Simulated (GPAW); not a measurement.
# How AlP absorbs and reflects light, part 2 of 2

Wanted: where AlP starts to absorb, how strongly, and its refractive index. The cell comes from an older database entry, whose edges can differ from later determinations, mostly by under a per cent.

GPAW 26.7.0; DFT, PBE, plane-wave PAW (GPAW data sets), scalar-relativistic, RPA, optical limit.

So far. Step 2 (Ground state): There is a gap, 1.57 eV on this mesh (points off the mesh can give less), so no carriers' term is needed.

The database entry behind the starting cell differs from later determinations by our own check (0.1 to 0.3 % short, probably kX units), so it need not match the best structure at ambient conditions.

### 4. Dielectric function, RPA

Transitions between filled and empty bands, summed over the zone, give the optical response, so mesh, band count and broadening shape it.

The induced potential is part of this response.

This step: DFT, PBE, plane-wave PAW (GPAW data sets), scalar-relativistic, RPA, optical limit (GPAW 26.7.0).

Contents of df.py:

```python
from gpaw.response.df import DielectricFunction

df = DielectricFunction('full.gpw', frequencies={'type': 'nonlinear', 'domega0': 0.03, 'omega2': 8},
                        ecut=50,
                        eta=0.12,
                        nbands=28,
                        txt='df.txt')
for direction in ['x']:
    df.get_dielectric_function(xc='RPA', direction=direction, filename=f'df_{direction}.csv')
```

The run is started by

```bash
> OMP_NUM_THREADS=1 python df.py
```

Numbers of over 12 decimals in the logs are rounded to 6 here.

The program printed:

```text
Using integrator: PointIntegrator
NonLinearFrequencyDescriptor(from 0.000 to 47.973 eV, 460 points)
Nonperiodic BCs:  [False False False]
Using integrator: PointIntegrator
NonLinearFrequencyDescriptor(from 0.000 to 47.973 eV, 460 points)
Nonperiodic BCs:  [False False False]

Calculating chi0 body with:
    Ground state adapter containing:
    Number of spins: 1
    Number of kpoints: 1331
    Number of irreducible kpoints: 56
    Number of completely occupied states: 4
    Number of partially occupied states: 4

    Linear response parametrization:
    q_c: [0.0, 0.0, 0.0]
    Number of frequency points: 460
    Planewave cutoff: 50.0
    Number of bands: 28
    Number of planewaves: 27
    Broadening (eta): 0.12

Integrating chi0 body.

Symmetries of q_c:
    Direct symmetries (Uq -> q): 24
    Indirect symmetries (TUq -> q): 24
In total 48 allowed symmetries.

56 groups of equivalent kpoints. 95.792637% reduction.

Integral kind: spectral function

Calculating chi0 optical extensions with:
    Ground state adapter containing:
    Number of spins: 1
    Number of kpoints: 1331
    Number of irreducible kpoints: 56
    Number of completely occupied states: 4
    Number of partially occupied states: 4

    Linear response parametrization:
    Number of frequency points: 460
    Planewave cutoff: 50.0
    Number of bands: 28
    Number of planewaves: 27
    Broadening (eta): 0.12
Integrating chi0 head and wings.

Symmetries of q_c:
    Direct symmetries (Uq -> q): 24
    Indirect symmetries (TUq -> q): 24
In total 48 allowed symmetries.

56 groups of equivalent kpoints. 95.792637% reduction.

Integral kind: spectral function wings
```

It took 5.2 s on 1 thread of Arm Neoverse V1, shared host; peak memory 0.21 GiB.

This step gave:

- electronic dielectric constant ε∞, mean over x, y and z (by symmetry where fewer were run): 7.627
- main peak of Im epsilon, first axis: 4.522 eV

Some rows of df_x.csv (energy; Re and Im without local fields; Re and Im with them):

```text
0.000000, 8.663233, 0.000000, 7.627274, -0.000000
0.429336, 8.723405, 0.034037, 7.677393, 0.028347
0.878195, 8.922422, 0.073824, 7.843102, 0.061451
1.347938, 9.308041, 0.126521, 8.163954, 0.105224
1.840057, 9.976735, 0.207183, 8.719769, 0.172120
2.356191, 11.144709, 0.356366, 9.689650, 0.295893
2.898142, 13.426629, 0.739863, 11.586642, 0.617290
3.467895, 19.314497, 3.390824, 16.437721, 2.911343
4.067647, 22.786225, 18.118179, 18.798528, 14.190114
4.699832, 1.180352, 20.591325, 1.702236, 17.282317
5.367152, -3.235044, 14.266878, -1.901448, 11.446579
6.072622, -6.214032, 7.691247, -4.975875, 6.980227
6.819608, -4.414855, 5.129343, -3.177400, 4.541307
7.611886, -3.972373, 4.321148, -2.762395, 4.070682
8.453705, -3.494747, 2.358741, -2.630708, 2.600070
9.349861, -2.858691, 1.997906, -1.908157, 2.570117
10.305790, -2.287771, 1.392600, -1.518429, 1.997519
11.327680, -1.481843, 0.751281, -1.260421, 1.083582
12.422601, -0.940853, 0.469366, -0.807098, 0.688385
13.598673, -0.496861, 0.301978, -0.421329, 0.399445
```

The Im ε, E ∥ x has structure finer than the step of the table below, so its rows give means over 0.5 eV, whole bins alone (the curve runs from 0 to 14.0 eV). Peaks (eV: height): 4.52: 22.3, 5.66: 15.1.

Values under the direct gap are tails of Lorentzian lines. The Im ε, E ∥ x by photon energy; means over each step:

```csv
photon energy (eV),"Im ε, E ∥ x"
0.5,0.0334
1.0,0.0721
1.5,0.124
2.0,0.205
2.5,0.359
3.0,0.809
3.5,4.07
4.0,12.8
4.5,19.8
5.0,15.7
5.5,12.9
6.0,8.46
6.5,6.28
7.0,4.48
7.5,4.44
8.0,3.79
8.5,2.47
9.0,2.19
9.5,2.00
10.0,1.63
10.5,1.58
11.0,1.07
11.5,0.897
12.0,0.829
12.5,0.681
13.0,0.508
13.5,0.431
```

The Re ε, E ∥ x by photon energy:

| photon energy (eV) | Re ε, E ∥ x |
| --- | --- |
| 0.0 | 7.63 |
| 0.5 | 7.70 |
| 1.0 | 7.91 |
| 1.5 | 8.31 |
| 2.0 | 8.97 |
| 2.5 | 10.1 |
| 3.0 | 12.1 |
| 3.5 | 16.9 |
| 4.0 | 18.4 |
| 4.5 | 7.59 |
| 5.0 | -1.19 |
| 5.5 | 0.0626 |
| 6.0 | -5.62 |
| 6.5 | -4.26 |
| 7.0 | -2.75 |
| 7.5 | -2.90 |
| 8.0 | -3.19 |
| 8.5 | -2.59 |
| 9.0 | -1.73 |
| 9.5 | -2.43 |
| 10.0 | -1.26 |
| 10.5 | -1.77 |
| 11.0 | -1.30 |
| 11.5 | -1.17 |
| 12.0 | -0.969 |
| 12.5 | -0.765 |
| 13.0 | -0.637 |
| 13.5 | -0.473 |

The Im ε, E ∥ x has structure finer than the step of the table below, so its rows give means over 0.25 eV, whole bins alone (the curve runs from 0 to 14.0 eV). Peaks (eV: height): without local fields 4.516: 27.8, 5.615: 18.0; with local fields 4.516: 22.3, 5.665: 15.1.

Values under the direct gap are tails of Lorentzian lines. The Im ε, E ∥ x by photon energy; means over each step:

```csv
photon energy (eV),without local fields,with local fields
0.25,0.0196,0.0163
0.50,0.0400,0.0333
0.75,0.0618,0.0515
1.00,0.0863,0.0718
1.25,0.114,0.0951
1.50,0.148,0.123
1.75,0.190,0.158
2.00,0.244,0.203
2.25,0.318,0.264
2.50,0.424,0.353
2.75,0.594,0.494
3.00,0.906,0.759
3.25,1.71,1.47
3.50,4.28,3.68
3.75,9.40,7.99
4.00,15.3,12.1
4.25,23.7,18.6
4.50,26.3,21.1
4.75,21.1,17.4
5.00,19.3,16.1
5.25,16.0,13.0
5.50,15.9,12.4
5.75,13.8,13.1
6.00,8.32,7.81
6.25,7.93,6.65
6.50,7.19,6.73
6.75,5.08,4.73
7.00,4.98,4.51
7.25,4.91,4.49
7.50,4.73,4.55
7.75,4.28,4.08
8.00,3.57,4.03
8.25,2.53,2.84
8.50,2.26,2.52
8.75,1.90,2.05
9.00,2.20,2.21
9.25,2.11,2.44
9.50,1.46,2.06
9.75,1.22,1.36
10.00,1.55,1.63
10.25,1.48,1.92
10.50,0.955,1.58
10.75,0.751,1.14
11.00,0.789,1.06
11.25,0.796,1.07
11.50,0.611,0.851
11.75,0.666,0.839
12.00,0.612,0.872
12.25,0.490,0.701
12.50,0.472,0.684
12.75,0.404,0.611
13.00,0.352,0.494
13.25,0.345,0.473
13.50,0.316,0.428
13.75,0.332,0.413
```

Refractive index n and extinction k against photon energy:

| photon energy (eV) | n | k |
| --- | --- | --- |
| 0.0 | 2.76 | 0 |
| 0.5 | 2.77 | 0.00599 |
| 1.0 | 2.81 | 0.0127 |
| 1.5 | 2.88 | 0.0213 |
| 2.0 | 2.99 | 0.0338 |
| 2.5 | 3.17 | 0.0552 |
| 3.0 | 3.49 | 0.107 |
| 3.5 | 4.13 | 0.412 |
| 4.0 | 4.48 | 1.28 |
| 4.5 | 3.93 | 2.81 |
| 5.0 | 2.74 | 2.95 |
| 5.5 | 2.45 | 2.44 |
| 6.0 | 1.39 | 2.75 |
| 6.5 | 1.41 | 2.50 |
| 7.0 | 1.12 | 2.00 |
| 7.5 | 1.13 | 2.04 |
| 8.0 | 1.02 | 2.06 |
| 8.5 | 0.716 | 1.76 |
| 9.0 | 0.746 | 1.51 |
| 9.5 | 0.626 | 1.68 |
| 10.0 | 0.634 | 1.29 |
| 10.5 | 0.547 | 1.44 |
| 11.0 | 0.436 | 1.22 |
| 11.5 | 0.358 | 1.14 |
| 12.0 | 0.422 | 1.07 |
| 12.5 | 0.354 | 0.943 |
| 13.0 | 0.282 | 0.846 |
| 13.5 | 0.286 | 0.745 |

The reflectivity at normal incidence, E ∥ x has structure finer than the step of the table below, so its rows give means over 0.25 eV, whole bins alone (the curve runs from 0 to 14.0 eV). Peaks (eV: height): 5.867: 60.6, 6.656: 57.0, 8.147: 56.6, 9.617: 59.1, 10.735: 56.4, 11.479: 54.9, 12.916: 53.2.

The reflectivity at normal incidence, E ∥ x by photon energy; means over each step:

photon energy (eV), reflectivity at normal incidence, E ∥ x (%) and a bar from the least value:
```
     0.25       22.0 
     0.50       22.1 
     0.75       22.3 
     1.00       22.6 #
     1.25       23.0 #
     1.50       23.5 #
     1.75       24.2 ##
     2.00       24.9 ##
     2.25       25.9 ###
     2.50       27.2 ####
     2.75       28.7 ######
     3.00       30.8 #######
     3.25       33.7 ##########
     3.50       37.6 #############
     3.75       40.4 ###############
     4.00       43.7 ##################
     4.25       47.7 #####################
     4.50       50.8 ########################
     4.75       49.4 #######################
     5.00       51.2 ########################
     5.25       49.8 #######################
     5.50       46.7 #####################
     5.75       57.1 #############################
     6.00       57.9 ##############################
     6.25       50.7 ########################
     6.50       53.1 ##########################
     6.75       53.4 ##########################
     7.00       47.6 #####################
     7.25       44.4 ###################
     7.50       47.2 #####################
     7.75       46.4 ####################
     8.00       50.9 ########################
     8.25       55.0 ############################
     8.50       52.7 ##########################
     8.75       51.7 #########################
     9.00       44.2 ###################
     9.25       43.2 ##################
     9.50       53.6 ##########################
     9.75       52.6 ##########################
    10.00       41.6 ################
    10.25       41.5 ################
    10.50       50.9 ########################
    10.75       54.7 ###########################
    11.00       50.6 ########################
    11.25       48.6 ######################
    11.50       53.2 ##########################
    11.75       47.2 #####################
    12.00       47.3 #####################
    12.25       50.2 ########################
    12.50       47.8 ######################
    12.75       50.6 ########################
    13.00       51.6 #########################
    13.25       48.6 ######################
    13.50       47.7 #####################
    13.75       42.3 #################
```

From ε follow the optical constants at some laser and lamp lines:

```csv
wavelength (nm),n,k,R (%),1/α
1550,2.79,0.010,22.4,12 µm
1064,2.83,0.015,22.9,5.5 µm
800,2.89,0.022,23.6,2.9 µm
633,2.98,0.032,24.8,1.6 µm
405,3.54,0.119,31.4,270 nm
365,3.94,0.287,35.7,101 nm
308,4.54,1.358,44.2,18 nm
```

Below the direct gap, k and the depth come from the tails of the Lorentzian lines, not from transitions.

Rows near the edge hang on the gap, which this functional as a rule makes too small, and phonon-assisted absorption is left out.

### 5. Summary of results

```
electronic dielectric constant ε∞, mean over x, y and z (by symmetry where fewer were run) (RPA) : 7.63
main peak of Im epsilon, first axis                                                              : 4.52 eV
```

At this level (PBE, RPA) AlP has ε∞ = 7.63 and n = 2.79 at 1550 nm, and Im ε peaks at 4.5 eV. On the mesh the gap is 1.62 eV and the least direct gap 3.34 eV, so on this mesh the band edges lie at different points. Local fields change the static value along x from 8.66 to 7.63 (-12 %). Distinct maxima of Im ε, read by a parabola through the highest points, lie at 4.52 eV (22), 4.89 eV (18) and 5.66 eV (15). Excitons and phonon-assisted transitions are missing; PBE gaps are as a rule too small, which pulls the onset down and ε∞ up. The sum runs over mesh points, so small or evenly spaced maxima can still be ripples of the mesh.

[Machine, clock and banner lines and Python warnings are left out of the logs.]

[Logs are printed without paths, hosts, clocks, repeated set-up lines and the standing remarks that a program may print on its own settings, such as how far it seeks lower states.]

[Hosts, paths, dates, database ids (printed as entryN), source tags and the programs' standing remarks are cut or masked in the printed files.]
